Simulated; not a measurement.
# AlP (F-43m): mode 4 T2 against volume, fitted and tested on a withheld row

The database entry behind the starting cell differs from later determinations by our own check (0.1 to 0.3 % short, probably kX units), so it need not match the best structure at ambient conditions.

System: AlP (F-43m), 1 Al and 1 P in the cell. From the study “AlP (F-43m): zone-centre modes under pressure”.

Method: DFT LDA, scalar-relativistic, plane waves, PAW; PAW set soft_1. Settings shared by all rows: cutoff 420 eV. These are harmonic frequencies at zero temperature: anharmonic shifts, linewidths and thermal expansion are left out. The PAW files were made for PBE; the program adapts parts of them to the functional of the run, but their partial waves stay those of PBE, an approximation that was not tested in this session. Only the zone centre was solved, so an instability at another wavevector cannot show here.

Without the LO-TO term; each mode is tracked from rest by its pattern, and modes that stay within 0.3 cm⁻¹ of each other stand once; shape and atoms are relaxed in each cell where symmetry leaves them free.

The table, with one value held back:

| volume (Å³/atom) | mode 4 T2 (cm⁻¹) |
| --- | --- |
| 18.05 | 499.11 |
| 18.452 | 486.33 |
| 18.853 | ? |
| 19.254 | 462.30 |
| 19.655 | 450.99 |
| 19.855 | 445.51 |
| 20.056 | 440.13 |
| 20.457 | 429.68 |
| 20.858 | 419.62 |
| 21.259 | 409.94 |

Q: Fit the rows given and predict the mode 4 T2 at volume = 18.853 Å³/atom.

**Law.** A mode obeys ln ω = const − γ ln V where its Grüneisen parameter γ is constant; over this range γ drifts, so a cubic in u = ln(V/19.855) is fitted. In symbols, ln ω = c0 + c1 u + c2 u² + c3 u³, with mode 4 T2 in cm⁻¹.

**Fit.** Least squares on 9 rows gives c0 = 6.09922, c1 = -1.2084, c2 = -0.15503 and c3 = 0.19658.

| volume (Å³/atom) | ln ω | computed | fit | computed − fit |
| --- | --- | --- | --- | --- |
| 18.05 | 6.2128 | 499.11 | 499.104 | 0.006 |
| 18.452 | 6.1869 | 486.33 | 486.319 | 0.011 |
| 19.254 | 6.1362 | 462.30 | 462.298 | 0.002 |
| 19.655 | 6.1114 | 450.99 | 450.987 | 0.003 |
| 19.855 | 6.0992 | 445.51 | 445.510 | 0.000 |
| 20.056 | 6.0871 | 440.13 | 440.114 | 0.016 |
| 20.457 | 6.0630 | 429.68 | 429.659 | 0.021 |
| 20.858 | 6.0393 | 419.62 | 419.606 | 0.014 |
| 21.259 | 6.0160 | 409.94 | 409.934 | 0.006 |

At u = 0 the slope gives γ = −c1 = 1.21, and γ changes by −2 c2 = 0.31 per unit of ln V.

**Prediction.** At volume = 18.853 Å³/atom, the fit gives ln ω = 6.1614, so the law predicts 474.069 cm⁻¹. The computed value is 474.07 cm⁻¹, within one unit of its last digit of the prediction. The row lies between fitted rows, so this is an interpolation.

Wall times in the study that this comes from, which may hold more runs than are used here (LDA, AlP, 2 atoms, cutoff 420 eV), all on 4 threads of Arm Neoverse N1, shared host:

| run | k-mesh | runs | wall time |
| --- | --- | --- | --- |
| cell relaxation | 8×8×8 | 1 | 3.2 s |
| cell relaxation | 12×12×12 | 1 | 3.8 s |
| DFPT phonons and Raman tensors | 12×12×12 | 1 | 1.8 min |
| SCF | 12×12×12 | 9 | 1.5 to 1.8 s each |
| DFPT phonons | 12×12×12 | 9 | 26 to 30 s each |

[Hosts, paths, dates, database ids (printed as entryN), source tags and the programs' standing remarks are cut or masked in the printed files.]
